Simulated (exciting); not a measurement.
TaAlO4, space group Cmmm, O K edge of atom 3, with nearest neighbours 2 Al at 1.95 Å, 1 Ta at 1.99 Å and 1 O at 2.47 Å (site symmetry 2mm); the tensor is averaged over the atoms equivalent by symmetry. Method: exciting, all-electron LAPW+lo, LDA, exchange and screened direct term (singlet BSE), 3×3×5 shifted k points, 29 conduction bands, |G+q| up to 3 bohr⁻¹, full RPA screening with nempty = 53, Lorentzian half width 0.45 eV.

```xyz
6
Lattice="3.2244 -3.2800 0.0000 3.2244 3.2800 0.0000 0.0000 0.0000 3.0139" Properties=species:S:1:pos:R:3 pbc="T T T"
Ta    0.0000    0.0000    0.0000
Al    3.2244    0.0000    1.5070
O     1.9875    0.0000    0.0000
O     3.2244    1.9577    1.5070
O     3.2244   -1.9577    1.5070
O     4.4612    0.0000    0.0000
```

Energy from the Kohn–Sham onset, core level to the lowest empty state found on the meshes used; scaled to the maximum of the polarisation mean:

```csv
E (eV),curve 1,curve 2,curve 3
-3.5,0.02,0.03,0.01
-3.0,0.03,0.04,0.01
-2.5,0.04,0.05,0.01
-2.0,0.05,0.08,0.02
-1.5,0.08,0.13,0.02
-1.0,0.14,0.26,0.03
-0.5,0.33,0.67,0.04
0.0,0.77,1.42,0.06
0.5,0.49,0.66,0.05
1.0,0.37,0.34,0.06
1.5,0.28,0.26,0.07
2.0,0.19,0.18,0.08
2.5,0.16,0.12,0.09
3.0,0.17,0.10,0.13
3.5,0.27,0.10,0.23
4.0,0.49,0.14,0.51
4.5,0.89,0.24,0.96
5.0,1.16,0.38,1.18
5.5,1.34,0.55,1.11
6.0,1.34,0.45,0.83
6.5,1.00,0.35,0.72
7.0,0.87,0.44,0.71
7.5,0.83,0.69,0.67
8.0,0.58,1.05,0.72
8.5,0.45,0.78,0.84
9.0,0.43,0.63,0.88
9.5,0.47,0.55,1.04
10.0,0.52,0.65,1.12
10.5,0.48,0.66,0.80
11.0,0.38,0.46,0.64
11.5,0.30,0.30,0.65
12.0,0.29,0.26,0.56
12.5,0.25,0.24,0.45
13.0,0.17,0.19,0.29
13.5,0.13,0.17,0.19
14.0,0.09,0.17,0.16
14.5,0.08,0.14,0.14
15.0,0.08,0.12,0.12
15.5,0.08,0.10,0.10
16.0,0.08,0.11,0.11
16.5,0.10,0.13,0.09
17.0,0.15,0.11,0.08
17.5,0.20,0.13,0.11
18.0,0.27,0.19,0.14
18.5,0.20,0.23,0.14
19.0,0.16,0.22,0.18
19.5,0.17,0.18,0.16
20.0,0.17,0.14,0.12
20.5,0.15,0.11,0.11
21.0,0.16,0.10,0.14
21.5,0.18,0.12,0.17
22.0,0.27,0.16,0.19
22.5,0.35,0.18,0.18
23.0,0.38,0.17,0.14
```

The curves are the diagonal elements of Im ε for ε ∥ a, ∥ b and ∥ c. Which is which?

Curve 1: ε ∥ c, maxima 0.1 eV (0.78), 5.7 eV (1.45) and 10.0 eV (0.52); 1 lower ones aren't listed. Curve 2: ε ∥ b, maxima 0.0 eV (1.42), 8.0 eV (1.05) and 10.2 eV (0.68); 2 lower ones aren't listed. Curve 3: ε ∥ a, maxima 5.2 eV (1.25), 9.8 eV (1.17) and 11.5 eV (0.66); 2 lower ones aren't listed. A K edge probes the empty p states along ε, which follow the bonds' lengths and directions.

Run times and hardware (exciting, LDA, LAPW, TaAlO4, 6 atoms, k-mesh 3×3×5), all on 4 MPI ranks of Intel Xeon at 2.70GHz, shared host:

| run | empty bands | wall time |
| --- | --- | --- |
| SCF | – | 93 s |
| core-level BSE, from stored matrix elements | 29 | 12 min |

Each time is that of one step. Some steps read the files of earlier runs, which need not all be listed here.

[Banner, clock and machine lines of the logs are left out without a mark of their own.]

[Logs are printed without paths, hosts, clocks, repeated set-up lines and the standing remarks that a program may print on its own settings, such as how far it seeks lower states.]

[Hosts, paths, dates, database ids (printed as entryN), source tags and the programs' standing remarks are cut or masked in the printed files.]
